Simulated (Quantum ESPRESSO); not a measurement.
# S L₃-edge XANES of CdS (Fm-3m), part 2 of 3

Aim: the near-edge shape at the S L₃ edge of CdS (Fm-3m), and what the core hole does to it.

Quantum ESPRESSO 7.5; X-ray absorption near-edge structure, plane-wave PAW LDA, one-electron final states by a Lanczos continued fraction.

So far. Step 2 (Ground state of the crystal): On this mesh the highest filled and lowest empty levels lie 0.56 eV apart, but the smearing tails reach them, so the set-up went on as for a metal, with the excited electron kept in a neutral cell. Step 3 (Spectrum without a core hole, S atom 2): Main maxima below 24 eV (height): 3.5 eV (1.61), 15.8 eV (1.59), 16.7 eV (1.47), 19.0 eV (1.84), 21.1 eV (1.68) and 23.8 eV (1.64).

## Step 6: The atom with a core hole

Level of this step: all-electron atom with a core hole and its PAW potential, LDA, scalar-relativistic (Quantum ESPRESSO).

The final state has one core electron fewer, so a PAW data set is made for an atom with that hole.

Contents of S.lda-n-kjpaw-2pch.ld1.in:

```
&input
   title='S', zed=16., rel=1, iswitch=3, dft='PZ',
   config='1s2 2s2 2p5 3s2 3p5 3d-1'
/
&inputp
   file_pseudopw='S.lda-n-kjpaw-2pch.UPF', author='',
   lpaw=.true.,
   pseudotype=3,
   lloc=-1,
   rcloc=1.8,
   which_augfun='PSQ',
   rmatch_augfun_nc=.true.,
   nlcc=.true.,
   new_core_ps=.true.,
   rcore=1.5,
   tm=.true.,
   zval=7,
   lgipaw_reconstruction=.true., use_paw_as_gipaw=.true.
/
6
3S  1  0  2.00  0.00  1.50  1.70  0.0
3S  1  0  0.00  6.00  1.50  1.70  0.0
3P  2  1  5.00  0.00  1.50  1.70  0.0
3P  2  1  0.00  3.00  1.50  1.70  0.0
3D  3  2  0.00  0.10  1.50  1.70  0.0
3D  3  2  0.00  0.30  1.50  1.70  0.0
```

Command:

```sh
$ ld1.x < S.lda-n-kjpaw-2pch.ld1.in > S.lda-n-kjpaw-2pch.ld1.out
```

Log:

```text
     [... banner and references ...]
PAW data will be used for GIPAW calculation
     --------------------------- All-electron run ----------------------------

     S
     scalar relativistic calculation

     atomic number is 16.00
     dft =PZ   lsd =0 sic =0 latt =0  beta=0.20 tr2=1.0E-14
     Exchange-correlation= PZ
                           (   1   1   0   0   0   0   0)
     mesh =1151 r(mesh) =  99.72449 a.u. xmin = -7.00 dx = 0.01250
     1 Ry =  13.60569312 eV, c = 137.03599908

     n l     nl                  e(Ry)          e(Ha)          e(eV)
     1 0     1S 1( 2.00)      -178.7461       -89.3731     -2431.9652
     2 0     2S 1( 2.00)       -17.0171        -8.5086      -231.5300
     2 1     2P 1( 5.00)       -13.1618        -6.5809      -179.0756
[...]
final scf error:  5.3E-15 reached in  32 iterations

     Etot =    -783.912003 Ry,    -391.956002 Ha,  -10665.666149 eV

     Ekin =     786.299578 Ry,     393.149789 Ha,   10698.150758 eV
     Encl =   -1859.099770 Ry,    -929.549885 Ha,  -25294.340954 eV
     Eh   =     335.507177 Ry,     167.753589 Ha,    4564.807696 eV
     Exc  =     -46.618988 Ry,     -23.309494 Ha,    -634.283649 eV

     normalization and overlap integrals

     s(1S/1S) =  1.000000  <r> =   0.0971  <r2> =    0.0127  r(max) =   0.0633
     s(1S/2S) = -0.001086
     s(1S/3S) = -0.000354
     s(2S/2S) =  1.000000  <r> =   0.4705  <r2> =    0.2628  r(max) =   0.3829
     s(2S/3S) = -0.000187
     s(2P/2P) =  1.000000  <r> =   0.4285  <r2> =    0.2283  r(max) =   0.3174
     s(2P/3P) = -0.000135
     s(3S/3S) =  1.000000  <r> =   1.5924  <r2> =    2.9554  r(max) =   1.3363
     s(3P/3P) =  1.000000  <r> =   1.8790  <r2> =    4.2546  r(max) =   1.4585

[...]
final scf error:  5.3E-15 reached in  32 iterations

     Etot =    -783.912003 Ry,    -391.956002 Ha,  -10665.666149 eV

     Ekin =     786.299578 Ry,     393.149789 Ha,   10698.150758 eV
     Encl =   -1859.099770 Ry,    -929.549885 Ha,  -25294.340954 eV
     Eh   =     335.507177 Ry,     167.753589 Ha,    4564.807696 eV
     Exc  =     -46.618988 Ry,     -23.309494 Ha,    -634.283649 eV

     normalization and overlap integrals

     s(1S/1S) =  1.000000  <r> =   0.0971  <r2> =    0.0127  r(max) =   0.0633
     s(1S/2S) = -0.001086
     s(1S/3S) = -0.000354
     s(2S/2S) =  1.000000  <r> =   0.4705  <r2> =    0.2628  r(max) =   0.3829
     s(2S/3S) = -0.000187
     s(2P/2P) =  1.000000  <r> =   0.4285  <r2> =    0.2283  r(max) =   0.3174
     s(2P/3P) = -0.000135
     s(3S/3S) =  1.000000  <r> =   1.5924  <r2> =    2.9554  r(max) =   1.3363
     s(3P/3P) =  1.000000  <r> =   1.8790  <r2> =    4.2546  r(max) =   1.4585

     ------------------------ End of All-electron run ------------------------

     ---------------------- Testing the pseudopotential ----------------------

     S
     scalar relativistic calculation

     atomic number is 16.00   valence charge is  7.00
     dft = SLA  PZ   NOGX NOGC   lsd =0 sic =0 latt =0  beta=0.20 tr2=1.0E-14
     mesh =1151 r(mesh) =  99.72449 xmin = -7.00 dx = 0.01250

     n l     nl             e AE (Ry)        e PS (Ry)    De AE-PS (Ry)
     1 0     3S   1( 2.00)       -1.43938       -1.43938        0.00000
     2 1     3P   1( 5.00)       -0.63684       -0.63685        0.00000

     eps = 3.5E-17  iter =  4

     Etot =    -783.912003 Ry,    -391.956002 Ha,  -10665.666149 eV
     Etotps =   -69.124666 Ry,     -34.562333 Ha,    -940.488991 eV

     Ekin =      36.940657 Ry,      18.470328 Ha,     502.603240 eV
     Encl =     -84.245332 Ry,     -42.122666 Ha,   -1146.216140 eV
     Ehrt =      24.798994 Ry,      12.399497 Ha,     337.407507 eV
     Ecxc =     -46.618985 Ry,     -23.309492 Ha,    -634.283599 eV
     (Ecc =      -0.211616 Ry,      -0.105808 Ha,      -2.879178 eV)

     ---------------------- End of pseudopotential test ----------------------
```

It took 0.78 s on 1 MPI rank of Intel Xeon 6975P-C (Granite Rapids), shared host; peak memory 0.12 GiB.

## Step 7: Supercell with XCH, S atom 2

The holes are 5.5 Å apart. The excited electron is kept in the cell, where it fills the lowest empty states and screens the hole.

Contents of scf.in:

```
&control
   calculation='scf', prefix='x', pseudo_dir='../pp', outdir='tmp', tprnfor=.true.
/
&system
   ibrav=0, nat=8, ntyp=3, nbnd=45
   ecutwfc=43, ecutrho=560
   occupations='smearing', smearing='mv', degauss=0.015
/
&electrons
   conv_thr=8.0e-08, electron_maxstep=120
   mixing_beta=0.5
/
ATOMIC_SPECIES
Cd 1.0 Cd.lda-n-kjpaw.UPF
S0 1.0 S.lda-n-kjpaw-2pch.UPF
S 1.0 S.lda-n-kjpaw.UPF
CELL_PARAMETERS angstrom
  0.00000000 0.00000000 5.50648800
  5.50648800 0.00000000 0.00000000
  0.00000000 5.50648800 0.00000000
ATOMIC_POSITIONS crystal
Cd   0.00000000 0.00000000 0.00000000
Cd   0.00000000 0.50000000 0.50000000
Cd   0.50000000 0.50000000 0.00000000
Cd   0.50000000 0.00000000 0.50000000
S0   0.50000000 0.50000000 0.50000000
S    0.50000000 0.00000000 0.00000000
S    0.00000000 0.00000000 0.50000000
S    0.00000000 0.50000000 0.00000000
K_POINTS automatic
5 5 5 0 0 0
```

Command:

```sh
$ OMP_NUM_THREADS=1 mpirun --oversubscribe --bind-to none -np 4 pw.x -nk 4 -in scf.in > scf.out
```

Log:

```text
     [... banner and references ...]
[banner, memory and clock lines left out]
using ibrav=0 with symmetry is DISCOURAGED, use correct ibrav instead

     G-vector sticks info

     bravais-lattice index     =            0
     lattice parameter (alat)  =      10.4058  a.u.
     unit-cell volume          =    1126.7322 (a.u.)^3
     number of atoms/cell      =            8
     number of atomic types    =            3
     number of electrons       =        73.00
     number of Kohn-Sham states=           45
     kinetic-energy cutoff     =      43.0000  Ry
     charge density cutoff     =     560.0000  Ry
     scf convergence threshold =      8.0E-08
     mixing beta               =       0.5000
     number of iterations used =            8  plain     mixing
     Exchange-correlation= SLA  PZ   NOGX NOGC
                           (   1   1   0   0   0   0   0)

     celldm(1)=  10.405754  celldm(2)=   0.000000  celldm(3)=   0.000000
     celldm(4)=   0.000000  celldm(5)=   0.000000  celldm(6)=   0.000000

     crystal axes: (cart. coord. in units of alat)
               a(1) = (   0.000000   0.000000   1.000000 )
               a(2) = (   1.000000   0.000000   0.000000 )
               a(3) = (   0.000000   1.000000   0.000000 )

     reciprocal axes: (cart. coord. in units 2 pi/alat)
               b(1) = (  0.000000  0.000000  1.000000 )
               b(2) = (  1.000000  0.000000  0.000000 )
               b(3) = (  0.000000  1.000000  0.000000 )

     PseudoPot. #1 for Cd:     Pseudo is Projector augmented-wave + core cor, Zval = 12.0

     ../pp/S.lda-n-kjpaw-2pch.UPF
     Pseudo is Projector augmented-wave + core cor, Zval =  7.0
[...]
iteration # 12     ecut=    43.00 Ry     beta= 0.50
     Davidson diagonalization with overlap
     ethr =  1.30E-10,  avg # of iterations =  2.3

     End of self-consistent calculation

          k = 0.0000 0.0000 0.0000 (  5377 PWs)   bands (ev):

    -7.3376  -4.7189  -4.0835  -4.0835  -0.0110  -0.0110  -0.0110   0.1205
     0.1205   0.2071   0.2071   0.2071   0.2814   0.3675   0.3675   0.3751
     0.3751   0.3751   0.5943   0.5943   0.5943   0.7070   1.1707   1.1707
     2.6087   2.6087   2.6087   4.5534   4.5534   4.5534   5.5618   5.5618
     5.5618   6.6466   6.6466   6.6466   7.4237   7.5465   7.5465   8.0980
    13.4957  13.4957  13.4957  16.3402  16.3402

     [... bands of 9 further k-points ...]

     the Fermi energy is     9.0958 ev

!    total energy              =   -1747.75247940 Ry
     total all-electron energy =    -47889.682003 Ry
     estimated scf accuracy    <       0.00000004 Ry
     smearing contrib. (-TS)   =      -0.00004441 Ry
     internal energy E=F+TS    =   -1747.75243499 Ry

     The total energy is F=E-TS. E is the sum of the following terms:
     one-electron contribution =     -82.32487648 Ry
     hartree contribution      =     106.79744629 Ry
     xc contribution           =    -111.57334205 Ry
     ewald contribution        =    -385.63240862 Ry
     one-center paw contrib.   =   -1275.01925413 Ry

     convergence has been achieved in  12 iterations

     Forces acting on atoms (cartesian axes, Ry/au):

     atom    1 type  1   force =     0.00000000    0.00000000    0.00000000
     atom    2 type  1   force =     0.00000000    0.00000000    0.00000000
     atom    3 type  1   force =     0.00000000    0.00000000    0.00000000
[...]
atom    7 type  3   force =     0.00000000    0.00000000    0.00000000
     atom    8 type  3   force =     0.00000000    0.00000000    0.00000000

     Total force =     0.000000     Total SCF correction =     0.000000

     XML data file, charge density, pseudopotentials, collected wavefunctions
```

Elapsed: 29 s, on 4 MPI ranks; peak memory 0.36 GiB; 1.9 min of CPU time.

Energy with the hole: -651572.317 eV, cores included.

## Step 8: Spectrum with XCH, S atom 2

The Lanczos recursion gives the spectrum without computing empty bands; each polarisation needs a run of its own on the full k mesh. xe0 is set between filled and empty states, and states below it are cut, here at the Fermi level, which holds the excited electron. The file of filecore holds the core orbital, taken from the hole-free data set.

Contents of xspectra.in:

```
&input_xspectra
   calculation='xanes_dipole', edge='L3'
   prefix='x', outdir='tmp', xiabs=2, xe0=9.0958
   xonly_plot=.false., x_save_file='xanes.sav'
   xniter=3000, xcheck_conv=20, xerror=0.005
   xcoordcrys=.false., xepsilon(1)=1, xepsilon(2)=0, xepsilon(3)=0
/
&plot
   xnepoint=413, xemin=-10, xemax=45, terminator=.true., cut_occ_states=.true.
   xgamma=0.4
/
&pseudos
   filecore='../S.wfc'
/
&cut_occ
   cut_desmooth=0.1, cut_stepl=0.05, cut_stepu=0.05, cut_ierror=1e-5
/
6 6 6 0 0 0
```

Command:

```sh
$ OMP_NUM_THREADS=1 mpirun --oversubscribe --bind-to none -np 4 xspectra.x -nk 4 -in xspectra.in > xspectra.out
```

Log:

```text
     [... banner and references ...]
Reading input_file

     calculation: xanes_dipole

     xepsilon  [cartesian coordinates]:   1.000000   0.000000   0.000000

     xonly_plot: FALSE
        => complete calculation: Lanczos + spectrum plot

     filecore (core-wavefunction file): ../S.wfc

     main plot parameters:
        cut_occ_states: TRUE
        gamma_mode:  constant
        -> using xgamma [eV]:  0.40
        xemin [eV]: -10.00
        xemax [eV]:  45.00
        xnepoint:  413
        xe0 [eV]:   9.095800 (energy zero read in input file)

     WARNING: variable ef_r is obsolete

                      Reading SCF save directory: x.save

     tmp/x.save/

     Exchange-correlation= PZ
                           (   1   1   0   0   0   0   0)

     G-vector sticks info

                           Getting the Fermi energy

     From SCF save directory:
        ehomo [eV]:    9.2505 (highest occupied level)
        elumo [eV]:    9.7029 (lowest occupied level)
        ef    [eV]:    9.2505

     -> ef (in eV) will be written in x_save_file

                           Energy zero of the spectrum

     -> ef will NOT be used as energy zero of the spectrum
       (because xe0 read in input file)

     G-vector sticks info

     bravais-lattice index     =            0
     lattice parameter (alat)  =      10.4058  a.u.
     unit-cell volume          =    1126.7322 (a.u.)^3
     number of atoms/cell      =            8
     number of atomic types    =            3
     number of electrons       =        73.00
     number of Kohn-Sham states=           45
     kinetic-energy cutoff     =      43.0000  Ry
     charge density cutoff     =     560.0000  Ry
     Exchange-correlation= PZ
                           (   1   1   0   0   0   0   0)

     celldm(1)=  10.405754  celldm(2)=   0.000000  celldm(3)=   0.000000
     celldm(4)=   0.000000  celldm(5)=   0.000000  celldm(6)=   0.000000

     crystal axes: (cart. coord. in units of alat)
               a(1) = (   0.000000   0.000000   1.000000 )
               a(2) = (   1.000000   0.000000   0.000000 )
               a(3) = (   0.000000   1.000000   0.000000 )

     reciprocal axes: (cart. coord. in units 2 pi/alat)
               b(1) = (  0.000000  0.000000  1.000000 )
               b(2) = (  1.000000  0.000000  0.000000 )
               b(3) = (  0.000000  1.000000  0.000000 )

     PseudoPot. #1 for Cd:     Pseudo is Projector augmented-wave + core cor, Zval = 12.0

     ../pp/S.lda-n-kjpaw-2pch.UPF
     Pseudo is Projector augmented-wave + core cor, Zval =  7.0
     Shape of augmentation charge: PSQ
     Using radial grid of 1151 points,  6 beta functions with:
                l(1) =   0
                l(2) =   0
                l(3) =   1
                l(4) =   1
                l(5) =   2
[...]
Q(r) pseudized with 0 coefficients

     ../pp/S.lda-n-kjpaw.UPF
     Pseudo is Projector augmented-wave + core cor, Zval =  6.0
     Shape of augmentation charge: PSQ
     Using radial grid of 1151 points,  6 beta functions with:
[...]
l(4) =   1
                l(5) =   2
                l(6) =   2
     Q(r) pseudized with 0 coefficients

     atomic species   valence    mass     pseudopotential
     Cd               12.00     1.00000     Cd( 1.00)
     S0                7.00     1.00000     S ( 1.00)
     S                 6.00     1.00000     S ( 1.00)

     48 Sym. Ops., with inversion, found

   Cartesian axes

     site n.     atom                  positions (alat units)
         1        Cd     tau(   1) = (   0.0000000   0.0000000   0.0000000  )
         2        Cd     tau(   2) = (   0.5000000   0.5000000   0.0000000  )
         3        Cd     tau(   3) = (   0.5000000   0.0000000   0.5000000  )
         4        Cd     tau(   4) = (   0.0000000   0.5000000   0.5000000  )
         5        S0     tau(   5) = (   0.5000000   0.5000000   0.5000000  )
         6        S      tau(   6) = (   0.0000000   0.0000000   0.5000000  )
[...]
number of k points=   216  Marzari-Vanderbilt smearing, width (Ry)=  0.0150

     Number of k-points >= 100: set verbosity='high' to print them.

     Dense  grid:   251967 G-vectors     FFT dimensions: (  80,  80,  80)

     Smooth grid:    42931 G-vectors     FFT dimensions: (  45,  45,  45)

     The potential is recalculated from file :
     tmp/x.save/charge-density

     Starting wfcs are   52 atomic wfcs
     Checking if some PAW data can be deallocated...

               Reading core wavefunction file for the absorbing atom

     ../S.wfc successfully read

                              Attributing the PAW radii
                     for the absorbing atom [units: Bohr radius]

        PAW proj 1: r_paw(l= 0)= 2.55  (1.5*r_cut)
        PAW proj 2: r_paw(l= 0)= 2.55  (1.5*r_cut)
        PAW proj 3: r_paw(l= 1)= 2.55  (1.5*r_cut)
        PAW proj 4: r_paw(l= 1)= 2.55  (1.5*r_cut)
        PAW proj 5: r_paw(l= 2)= 2.55  (1.5*r_cut)
        PAW proj 6: r_paw(l= 2)= 2.55  (1.5*r_cut)

        NB: The calculation will not necessary use all these r_paw values.
            - For a edge in the electric-dipole approximation,
              only the r_paw(l=1) values are used.
            - For a K edge in the electric-quadrupole approximation,
              only the r_paw(l=2) values are used.

            - For a L2 or L3 edge in the electric-quadrupole approximation,

              all projectors (s, p and d) are used.

     init_gipaw_1: projectors nearly linearly dependent:
     ntyp =  2, l/n1/n2 =  2 2 1  0.99898174
     init_gipaw_1: projectors nearly linearly dependent:
     ntyp =  3, l/n1/n2 =  2 2 1  0.99920424

                          Starting XANES calculation
                     in the electric dipole approximation
     Method of calculation based on the Lanczos recursion algorithm
        - STEP 1: Construction of a kpoint-dependent Lanczos basis,
          in which the Hamiltonian is tridiagonal (each 'iter'
          corresponds to the calculation of one more Lanczos vector)
        - STEP 2: Calculation of the cross-section as a continued fraction
          averaged over the k-points.

     ... Begin STEP 1 ...

        Radial transition matrix element(s) used in the calculation of the
        initial vector of the Lanczos basis (|tilde{phi}_abs> normalized)
l =  2    Radial matrix element proj. ( 1)=    0.26485691
l =  2    Radial matrix element proj. ( 2)=    0.27894642
l =  0    Radial matrix element proj. ( 1)=    0.14129475
l =  0    Radial matrix element proj. ( 2)=    0.09155926
NB: the    54 k-point are not all listed below because npool=  4

               Lanczos Number                 1  of            4

        |-------------------------------------------------------------
        ! k-point #     1:  ( 0.0000,  0.0000,  0.0000),  0.0093,   1
        |-------------------------------------------------------------
        |   Norm of the initial Lanczos vector: 0.26478007E+00
        |   Estimated error at iter     20:   1.01023398
        |   Estimated error at iter     40:   0.38731854
        |   Estimated error at iter     60:   0.27401883
        |   Estimated error at iter     80:   0.11628914
        |   Estimated error at iter    100:   0.15788166
[...]
!   => CONVERGED at iter    240 with error=  0.00220966
        |-------------------------------------------------------------
        ! k-point #     2:  ( 0.0000,  0.1667,  0.0000),  0.0093,   1
        |-------------------------------------------------------------
        |   Norm of the initial Lanczos vector: 0.26477080E+00
[...]
|   Estimated error at iter    300:   0.00569400
        |   Estimated error at iter    320:   0.01062944
        |   Estimated error at iter    340:   0.00549162
        !   => CONVERGED at iter    360 with error=  0.00280275
        |-------------------------------------------------------------
     [... 213 further k-points ...]
        ! k-point #    54:  ( 0.3333,  0.8333,  0.1667),  0.0093,   1
        |-------------------------------------------------------------
        |   Norm of the initial Lanczos vector: 0.26476516E+00

     Results of STEP 1 successfully written in x_save_file
     x_save_file name:
     ->  xanes.sav
     x_save_file version:  2

     ... End STEP 1 ...

     ... Begin STEP 2 ...

     The spectrum is calculated using the following parameters:
        xe0 [eV]:    9.0958
        the occupied states are elimintate from the spectrum
        xemin [eV]: -10.00
        xemax [eV]:  45.00
        xnepoint:  413
        constant broadening parameter [eV]:    0.400
        Core level energy [eV]:  -162.5
         (from electron binding energy of neutral atoms in X-ray data booklet)

     Cross-section successfully written in xanes.dat

     ... End STEP 2 ...

                                END JOB XSpectra
```

Wall time 3.6 min (4 MPI ranks); peak memory 0.3 GiB; 14 min of CPU time.

The S L₃ spectrum, S atom 2, excited-electron core hole (neutral cell) (energy from the energy zero of the input (xe0, at the border of filled and empty states); intensity scaled to a mean of 1 over the first 20 eV; the points at xe0, where the cut of filled states can leave a spike, are interpolated):

```
E (eV)  intensity
 -2.00       0.06
 -1.25       0.10
 -0.50       0.20
  0.25       0.68
  1.00       0.92
  1.75       1.48
  2.50       1.23
  3.25       0.68
  4.00       0.58
  4.75       0.79
  5.50       0.93
  6.25       0.83
  7.00       0.51
  7.75       0.52
  8.50       0.62
  9.25       0.76
 10.00       0.88
 10.75       0.86
 11.50       0.79
 12.25       0.89
 13.00       1.04
 13.75       1.10
 14.50       1.37
 15.25       1.35
 16.00       1.09
 16.75       1.23
 17.50       1.55
 18.25       1.39
 19.00       1.45
 19.75       1.57
 20.50       1.15
 21.25       1.16
 22.00       1.31
 22.75       1.53
 23.50       1.44
 24.25       1.36
 25.00       1.60
 25.75       1.82
 26.50       1.97
 27.25       1.84
 28.00       1.94
 28.75       1.68
 29.50       1.93
 30.25       1.63
 31.00       1.42
 31.75       1.70
```

Main maxima below 24 eV (height): 1.9 eV (1.54), 14.8 eV (1.48), 17.4 eV (1.56), 19.0 eV (1.45), 19.9 eV (1.62) and 22.8 eV (1.55). 

The total-energy difference is 162.14 eV. Two terms are added: -0.99 eV, since the hole is spin-paired here and a spin-polarised one costs that much less in the free atom (computed apart); −0.39 eV, a third of the tabulated L₂–L₃ splitting, since the scalar-relativistic hole is their mean. The photon energy is then 160.76 eV. The functional leaves an error of a few eV in such absolute values.

(Continued in part 3 of 3.)

[Banner, clock and machine lines of the logs are left out without a mark of their own.]

[Logs are printed without paths, hosts, clocks, repeated set-up lines and the standing remarks that a program may print on its own settings, such as how far it seeks lower states.]

[Hosts, paths, dates, database ids (printed as entryN), source tags and the programs' standing remarks are cut or masked in the printed files.]

[Lists of maxima count a maximum above −3 eV only where it reaches 4 % of the highest in the window and stands out from its surroundings by 2 % of it (1.5 % where it reaches 55 %); shoulders and weaker maxima are passed over, and of the rest the first, up to two pre-edge ones and the few strongest are named.]
